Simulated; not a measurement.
## ZnSiAs2 (I-42d): the gap up the ladder of methods

What gap does each level of theory give for ZnSiAs2 (I-42d), and in what time?

Calculated with an electronic-structure code; density functionals, hybrids and G0W0, plane waves, PAW.

Report form: the programs' logs are mostly left out.

In doubt: masses and optical values from hybrid runs of this build are listed as unsure (steps 7, 8), which bears on the screening that GW takes from such a start.

### 1. Starting point

Symmetry: I-42d, No. 122, tetragonal system. Conventional cell: a = 5.607 Å, b = 5.607 Å, c = 10.939 Å, α = 90.00°, β = 90.00°, γ = 90.00°. Nearest to Zn lie 4 As at 2.45 Å. Nearest to Si lie 4 As at 2.37 Å. Nearest to As lie 2 Si at 2.37 Å and 2 Zn at 2.45 Å. Farther neighbours are not listed.

The cell and positions are those that the Materials Project relaxed with its own functionals (PBE, PBE+U or r2SCAN), kept fixed.

The logs state that the PAW files were generated under PBE.

### 2. LDA on the 6×6×6 mesh

Levels along a band path and on the mesh show where this functional puts the band edges.

This step: DFT, LDA, plane waves, PAW; PAW set soft_1.

File input.yaml:

```yaml
crystal:
  lattice:
    - [-2.8034814401, 2.8034814401, 5.4693400406]
    - [2.8034814401, -2.8034814401, 5.4693400406]
    - [2.8034814401, 2.8034814401, -5.4693400406]
  atoms:
    - { symbol: Zn, position: [0.0, 0.0, 0.0] }
    - { symbol: Zn, position: [0.75, 0.25, 0.5] }
    - { symbol: Si, position: [0.5, 0.5, 0.0] }
    - { symbol: Si, position: [0.25, 0.75, 0.5] }
    - { symbol: As, position: [0.875, 0.86220828, 0.48720828] }
    - { symbol: As, position: [0.13779172, 0.625, 0.01279172] }
    - { symbol: As, position: [0.61220828, 0.125, 0.98720828] }
    - { symbol: As, position: [0.375, 0.38779172, 0.51279172] }
kpoints:
  mp_grid: { grid: [6, 6, 6] }
  band_path:
    path:
      - [[0.0, 0.0, 0.0], [0.0, 0.0, 0.5], [0.25, 0.25, 0.25], [0.0, 0.5, 0.0], [0.0, 0.0, 0.0], [0.5, 0.5, -0.5], [0.3156849, 0.6843151, -0.3156849]]
      - [[-0.3156849, 0.3156849, 0.3156849], [0.0, 0.0, 0.0]]
      - [[0.0, 0.0, 0.5], [-0.1313698, 0.1313698, 0.5]]
      - [[0.5, 0.5, -0.1313698], [0.5, 0.5, -0.5]]
    npoints: 10
hamiltonian:
  xc: lda
  pseudopotentials: { kind: paw, paw: { folder: soft_1 }, xc_functional: pbe }
scf:
  occupations: { method: fermi_dirac, width: 0.02 }
  n_extra_bands: 6
output:
  eigenvalues: true
```

Launch:

```bash
$ dft run input.yaml --threads 24 --pin off --max-ram 82944MiB --backend cuda --events-out ev --progress --plain --runs-dir out --devices 1 --max-vram 78GiB
```

Wall time 1.6 s (1 × NVIDIA GB200 (shared by 2 runs) with 24 threads of Arm Neoverse V2, shared host); peak memory 1.1 GiB.

Numbers from this step:

* filled bands: 46
* gap: 0.9412 eV
* valence top at: Γ
* conduction bottom at: Γ
* least direct gap: 0.9412 eV

Over mesh and path the gap is 0.941 eV, direct, at k = Γ.

### 3. LDA+SOC on the 6×6×6 mesh

This run has two-component orbitals with spin-orbit coupling.

This step: DFT, LDA with spin-orbit coupling, plane waves, PAW; PAW set soft_1.

input.yaml, the sections that differ from step 2:

```yaml
kpoints:
  mp_grid: { grid: [6, 6, 6] }
  band_path:
    path:
      - [0.0, 0.0, 0.0]
      - [0.0, 0.0, 0.5]
      - [0.25, 0.25, 0.25]
      - [0.0, 0.5, 0.0]
      - [0.5, 0.5, -0.5]
      - [0.3156849, 0.6843151, -0.3156849]
      - [-0.3156849, 0.3156849, 0.3156849]
      - [-0.1313698, 0.1313698, 0.5]
    npoints: 1
hamiltonian:
  xc: lda
  pseudopotentials: { kind: paw_fr, paw: { folder: soft_1 }, xc_functional: pbe }
scf:
  occupations: { method: fermi_dirac, width: 0.02 }
  n_extra_bands: 12
magnetization:
  noncollinear: true
  spin_orbit: true
# crystal, output: as in step 2
```

It took 2.3 s on 1 × NVIDIA GB200 (shared by 2 runs) with 24 threads; peak memory 1.3 GiB; 12 s of CPU time.

Numbers from this step:

```yaml
gap: 0.8775 eV
valence_top_at: Γ
conduction_bottom_at: Γ
least_direct_gap: 0.8775 eV
```

Over mesh and listed points the gap is 0.877 eV, direct, at k = Γ. LDA+SOC against LDA: 0.877 − 0.941 = −0.064 eV, with the same mesh, set of files (read in its fully relativistic form for the spin-orbit run) and cutoff, and both edges at the same k points. The spin-orbit run sees mesh and listed points alone, so its gap is an upper bound: the coupling can move an edge off these points, the more so as this crystal has no centre of inversion, and the change over the zone, its sign included where it is small, is not known.

### 4. HSE06 on the 4×4×4 mesh

HSE06 mixes in a quarter of exact exchange at short range.

This step: DFT, HSE06, plane waves, PAW; PAW set soft_1.

Edit input.yaml of step 3 so:

```diff
@@ -15,3 +15,3 @@
 kpoints:
-  mp_grid: { grid: [6, 6, 6] }
+  mp_grid: { grid: [4, 4, 4] }
   band_path:
@@ -28,10 +28,7 @@
 hamiltonian:
-  xc: lda
-  pseudopotentials: { kind: paw_fr, paw: { folder: soft_1 }, xc_functional: pbe }
+  xc: hse06
+  pseudopotentials: { kind: paw, paw: { folder: soft_1 } }
 scf:
-  occupations: { method: fermi_dirac, width: 0.02 }
-  n_extra_bands: 12
-magnetization:
-  noncollinear: true
-  spin_orbit: true
+  occupations: { method: fixed }
+  n_extra_bands: 6
 output:
```

Wall time 8.1 s (1 × NVIDIA GB200 (shared by 2 runs) with 24 threads); peak memory 1.7 GiB; 85 s of CPU time.

Numbers from this step:

```yaml
gap: 1.779 eV
valence_top_at: Γ
conduction_bottom_at: Γ
least_direct_gap: 1.779 eV
exact_exchange_fraction: 0.25
```

Over mesh and listed points the gap is 1.779 eV, direct, at k = Γ. HSE06 against LDA: 1.779 − 0.941 = +0.838 eV. The runs also differ in mesh (6×6×6 and 4×4×4), so how much of this comes from the functional alone is not known.

### 5. PBE0 on the 4×4×4 mesh

PBE0 mixes in a quarter of exact exchange at all distances.

This step: DFT, PBE0, plane waves, PAW; PAW set soft_1.

Edit input.yaml of step 4 so:

```diff
@@ -28,3 +28,3 @@
 hamiltonian:
-  xc: hse06
+  xc: pbe0
   pseudopotentials: { kind: paw, paw: { folder: soft_1 } }
```

Run time: 8.1 s. Hardware: 1 × NVIDIA GB200 (shared by 2 runs) with 24 threads; peak memory 1.6 GiB; 85 s of CPU time.

Numbers from this step:

| Property | Result |
| --- | --- |
| gap | 2.420 eV |
| valence top at | Γ |
| conduction bottom at | Γ |
| least direct gap | 2.420 eV |
| exact-exchange fraction | 0.25 |

Over mesh and listed points the gap is 2.420 eV, direct, at k = Γ. PBE0 against HSE06: 2.420 − 1.779 = +0.641 eV, with the same mesh, files and cutoff, and both edges at the same k points.

### 6. G0W0@LDA, 4×4×4 mesh, 942 empty bands, screening to 180 eV, PAW set soft_1 files

G0W0 replaces the xc potential by a self-energy built once from the orbitals of the start. Levels are corrected in the window of bands that the input names, at points of the mesh.

This step: G0W0 on LDA, plane waves, PAW; PAW set soft_1.

Edit input.yaml of step 5 so:

```diff
@@ -16,20 +16,12 @@
   mp_grid: { grid: [4, 4, 4] }
-  band_path:
-    path:
-      - [0.0, 0.0, 0.0]
-      - [0.0, 0.0, 0.5]
-      - [0.25, 0.25, 0.25]
-      - [0.0, 0.5, 0.0]
-      - [0.5, 0.5, -0.5]
-      - [0.3156849, 0.6843151, -0.3156849]
-      - [-0.3156849, 0.3156849, 0.3156849]
-      - [-0.1313698, 0.1313698, 0.5]
-    npoints: 1
 hamiltonian:
-  xc: pbe0
-  pseudopotentials: { kind: paw, paw: { folder: soft_1 } }
+  xc: lda
+  pseudopotentials: { kind: paw, paw: { folder: soft_1 }, xc_functional: pbe }
 scf:
   occupations: { method: fixed }
-  n_extra_bands: 6
-output:
-  eigenvalues: true
+gw:
+  n_empty_bands: 942
+  ecut_chi: 180.0
+  qp_bands: [v2, c2]
+  qp_kpoints: band_edges
+  screening: { model: contour_deformation }
```

Elapsed: 39 s, on 1 × NVIDIA GB200 (shared by 2 runs) with 24 threads; peak memory 3.9 GiB.

This step gave:

```yaml
bands_summed: 988
rpa_eps_infinity_on_this_mesh_eigenvalues: 15.97, 15.97, 17.78
plane_waves_in_the_screening_matrix: 951
g0w0_gap_over_the_corrected_points: 1.612 eV
k_of_the_valence_top: 0, 0, 0
k_of_the_conduction_bottom: 0, 0, 0
starting_gap_on_the_mesh: 0.9403 eV
z_at_the_valence_top: 0.7614
z_at_the_conduction_bottom: 0.7767
least_direct_g0w0_gap_over_the_corrected_points: 1.612 eV
```

Over 8 of 13 irreducible mesh points the G0W0 gap is 1.612 eV, direct, at k = Γ. The LDA gap of this run on the mesh is 0.940 eV. Other states bound it: the two that bound the G0W0 gap lie 1.070 eV apart in LDA, so state for state the correction is 1.612 − 1.070 = +0.542 eV, while gap against gap it is 1.612 − 0.940 = +0.672 eV.

### 7. G0W0@HSE06, 4×4×4 mesh, 438 empty bands, screening to 108 eV, PAW set soft_1 files

This step: G0W0 on HSE06, plane waves, PAW; PAW set soft_1.

Edit input.yaml of step 6 so:

```diff
@@ -17,4 +17,4 @@
 hamiltonian:
-  xc: lda
-  pseudopotentials: { kind: paw, paw: { folder: soft_1 }, xc_functional: pbe }
+  xc: hse06
+  pseudopotentials: { kind: paw, paw: { folder: soft_1 } }
 scf:
@@ -22,4 +22,4 @@
 gw:
-  n_empty_bands: 942
-  ecut_chi: 180.0
+  n_empty_bands: 438
+  ecut_chi: 108
   qp_bands: [v2, c2]
```

Run time: 35 s. Hardware: 1 × NVIDIA GB200 (shared by 2 runs) with 24 threads; peak memory 2.6 GiB.

This step gave:

| Quantity | Value |
| --- | --- |
| bands summed | 484 |
| RPA ε∞ on this mesh (eigenvalues) | 9.099, 9.099, 9.307 |
| plane waves in the screening matrix | 445 |
| G0W0 gap over the corrected points | 1.883 eV |
| k of the valence top | 0, 0, 0 |
| k of the conduction bottom | 0, 0, 0 |
| starting gap on the mesh | 1.779 eV |
| Z at the valence top | 0.7932 |
| Z at the conduction bottom | 0.8067 |
| least direct G0W0 gap over the corrected points | 1.883 eV |

Over 8 of 13 irreducible mesh points the G0W0 gap is 1.883 eV, direct, at k = Γ. The HSE06 gap of this run on the mesh is 1.779 eV. The two states that bound the G0W0 gap lie that far apart at the start, so the correction of the gap is 1.883 − 1.779 = +0.104 eV. G0W0@HSE06 against G0W0@LDA with 484 bands (a further run, in the table below): 1.883 − 1.541 = +0.342 eV, with the same mesh, files and cutoffs, and both edges at the same k points.

### 8. G0W0@PBE0, 4×4×4 mesh, 438 empty bands, screening to 108 eV, PAW set soft_1 files

This step: G0W0 on PBE0, plane waves, PAW; PAW set soft_1.

Edit input.yaml of step 7 so:

```diff
@@ -17,3 +17,3 @@
 hamiltonian:
-  xc: hse06
+  xc: pbe0
   pseudopotentials: { kind: paw, paw: { folder: soft_1 } }
```

Wall time 35 s (1 × NVIDIA GB200 (shared by 2 runs) with 24 threads); peak memory 2.5 GiB; 1.8 min of CPU time.

Numbers from this step:

```
bands summed                                    : 484
RPA ε∞ on this mesh (eigenvalues)               : 7.847, 7.847, 7.965
plane waves in the screening matrix             : 445
G0W0 gap over the corrected points              : 2.044 eV
k of the valence top                            : 0, 0, 0
k of the conduction bottom                      : 0, 0, 0
starting gap on the mesh                        : 2.420 eV
Z at the valence top                            : 0.8069
Z at the conduction bottom                      : 0.8192
least direct G0W0 gap over the corrected points : 2.044 eV
```

Over 8 of 13 irreducible mesh points the G0W0 gap is 2.044 eV, direct, at k = Γ. The PBE0 gap of this run on the mesh is 2.420 eV. The two states that bound the G0W0 gap lie that far apart at the start, so the correction of the gap is 2.044 − 2.420 = −0.376 eV. G0W0@PBE0 against G0W0@HSE06 with 484 bands: 2.044 − 1.883 = +0.161 eV, with the same mesh, files and cutoffs, and both edges at the same k points. The program's warnings for this run: coarse exchange mesh.

### 9. Gap and time by level

Each gap is the least one over the points named; times are wall times on shared hosts, not benchmarks. A G0W0 time includes the run's own self-consistent start. Runs with listed points see these and the mesh alone, so an edge that moves elsewhere is missed. Rows marked * are further runs, not shown as steps, whose inputs differ from the G0W0 step on the same start in the columns given; solver thresholds can differ too.

| level | mesh | files, cutoff | bands summed, screening | points | gap (eV) | valence top | conduction bottom | least direct gap (eV) | time |
| --- | --- | --- | --- | --- | --- | --- | --- | --- | --- |
| LDA | 6×6×6 | soft_1 PAW, 420 eV | - | mesh and path | 0.941 | Γ | Γ | 0.941 | 1.6 s |
| LDA+SOC | 6×6×6 | soft_1 PAW, 420 eV | - | mesh and listed points | 0.877 | Γ | Γ | 0.877 | 2.3 s |
| HSE06 | 4×4×4 | soft_1 PAW, 420 eV | - | mesh and listed points | 1.779 | Γ | Γ | 1.779 | 8.1 s |
| PBE0 | 4×4×4 | soft_1 PAW, 420 eV | - | mesh and listed points | 2.420 | Γ | Γ | 2.420 | 8.1 s |
| G0W0@LDA* | 4×4×4 | soft_1 PAW, 420 eV | 200, 54 eV | 9 of 13 irreducible mesh points | 1.369 | Γ | Γ | 1.369 | 5.2 s |
| G0W0@LDA* | 4×4×4 | soft_1 PAW, 420 eV | 484, 108 eV | 8 of 13 irreducible mesh points | 1.541 | Γ | Γ | 1.541 | 11 s |
| G0W0@LDA | 4×4×4 | soft_1 PAW, 420 eV | 988, 180 eV | 8 of 13 irreducible mesh points | 1.612 | Γ | Γ | 1.612 | 39 s |
| G0W0@HSE06 | 4×4×4 | soft_1 PAW, 420 eV | 484, 108 eV | 8 of 13 irreducible mesh points | 1.883 | Γ | Γ | 1.883 | 35 s |
| G0W0@PBE0 | 4×4×4 | soft_1 PAW, 420 eV | 484, 108 eV | 8 of 13 irreducible mesh points | 2.044 | Γ | Γ | 2.044 | 35 s |

### 10. Outcome

```yaml
lda_over_mesh_and_path: 0.941 eV
lda_soc_over_mesh_and_listed_points: 0.877 eV
hse06_over_mesh_and_listed_points: 1.779 eV
pbe0_over_mesh_and_listed_points: 2.420 eV
g0w0_lda_988_bands_4x4x4_over_8_of_13_irreducible_mesh_points: 1.612 eV
g0w0_hse06_over_8_of_13_irreducible_mesh_points: 1.883 eV
g0w0_pbe0_over_8_of_13_irreducible_mesh_points: 2.044 eV
known_limits: finite bands, screening cutoff and k mesh; no spin-orbit coupling in G0W0; d shells not analysed
```

What this shows: The rows run from 0.877 eV (LDA+SOC) to 2.420 eV (PBE0). They differ in mesh, bands and screening cutoff of G0W0 and the points over which the gap was sought as well as in level, so only pairs that share these are like for like. LDA+SOC against LDA: 0.877 − 0.941 = −0.064 eV, with the same mesh, set of files (read in its fully relativistic form for the spin-orbit run) and cutoff, and both edges at the same k points. The spin-orbit run sees mesh and listed points alone, so its gap is an upper bound: the coupling can move an edge off these points, the more so as this crystal has no centre of inversion, and the change over the zone, its sign included where it is small, is not known. PBE0 against HSE06: 2.420 − 1.779 = +0.641 eV, with the same mesh, files and cutoff, and both edges at the same k points. G0W0@HSE06 against G0W0@LDA with 484 bands: 1.883 − 1.541 = +0.342 eV, with the same mesh, files and cutoffs, and both edges at the same k points. G0W0@PBE0 against G0W0@HSE06 with 484 bands: 2.044 − 1.883 = +0.161 eV, with the same mesh, files and cutoffs, and both edges at the same k points. G0W0@LDA (988 bands, 4×4×4) moves the gap of its own start on the mesh by 1.612 − 0.940 = +0.672 eV, with other states at the edges (they lie 1.070 eV apart at the start). Both edges that LDA shows over mesh and path lie at k points where levels were corrected. Levels at other points were not corrected, so a lower G0W0 gap elsewhere in the zone is not ruled out. G0W0@HSE06 moves the gap of its own start on the mesh by 1.883 − 1.779 = +0.104 eV, between the same two levels. Both edges that HSE06 shows over mesh and listed points lie at k points where levels were corrected. Levels at other points were not corrected, so a lower G0W0 gap elsewhere in the zone is not ruled out. G0W0@PBE0 moves the gap of its own start on the mesh by 2.044 − 2.420 = −0.376 eV, between the same two levels. Both edges that PBE0 shows over mesh and listed points lie at k points where levels were corrected. Levels at other points were not corrected, so a lower G0W0 gap elsewhere in the zone is not ruled out. What spin-orbit coupling does to the G0W0 levels was not computed, so no sum with the G0W0 gap is formed. For G0W0@LDA: from 200 bands and 54 eV to 988 bands and 180 eV the gap moves by 1.612 − 1.369 = +0.243 eV (rung by rung 1.369, 1.541, 1.612 eV); bands and screening cutoff rise together, so their parts are not told apart. A line in one over the bands through the two highest rungs gives 1.612 + (1.612 − 1.541) × 484 / (988 − 484) = 1.680 eV, and through the pair below 1.541 + (1.541 − 1.369) × 200 / (484 − 200) = 1.662 eV. The two agree within 0.03 eV and the same two states bound the gap in each rung, so 1.680 eV is taken as an estimate of the limit on this mesh. The other G0W0 rows are shown at one basis each (484 bands), so their distance from the limit is not known here. For G0W0@PBE0: the program's warnings for this run: coarse exchange mesh. The G0W0 runs are scalar-relativistic. One-shot GW is known to converge slowly in bands for compounds with shallow d shells. The cell holds Zn; the filling of the d shell and its place against the gap were not analysed here. No pair of G0W0 runs that differ in the mesh alone is shown (4×4×4 is a supercell whose nearest images lie 22 Å apart), so the error from the mesh is not known here. G0W0@LDA runs of this series with other atomic data on the same mesh, not shown as steps, give 1.537 eV (hard PAW, 660 eV, 492 bands, screening to 108 eV; the table's row with the same empty bands and screening cutoff has 1.541 eV); where bands and cutoffs differ too, the part of the files is not isolated.

[Paths, hosts, dates, memory and timing lines, banners, echoed tables and standing remarks are left out of the program output.]

[Logs are printed without paths, hosts, clocks, repeated set-up lines and the standing remarks that a program may print on its own settings, such as how far it seeks lower states.]

[Runs of the session that timed out or met a known fault of the program may be left out.]

[Cells called generated may have been cut or substituted from an entry of the Crystallography Open Database or the Materials Project.]

[Hosts, paths, dates, database ids (printed as entryN), source tags and the programs' standing remarks are cut or masked in the printed files.]

[Where an RPA ε∞ is given, it is that of the G0W0 mesh and is not shown converged in it. Names of k-points follow the symmetry that the program found, which can be lower than the space group named. Band edges on a path are those of the sampled points; other points can move an edge, and change direct to indirect where valleys lie close.]

[Hybrid gaps are those of their k-mesh and are not shown converged in it.]
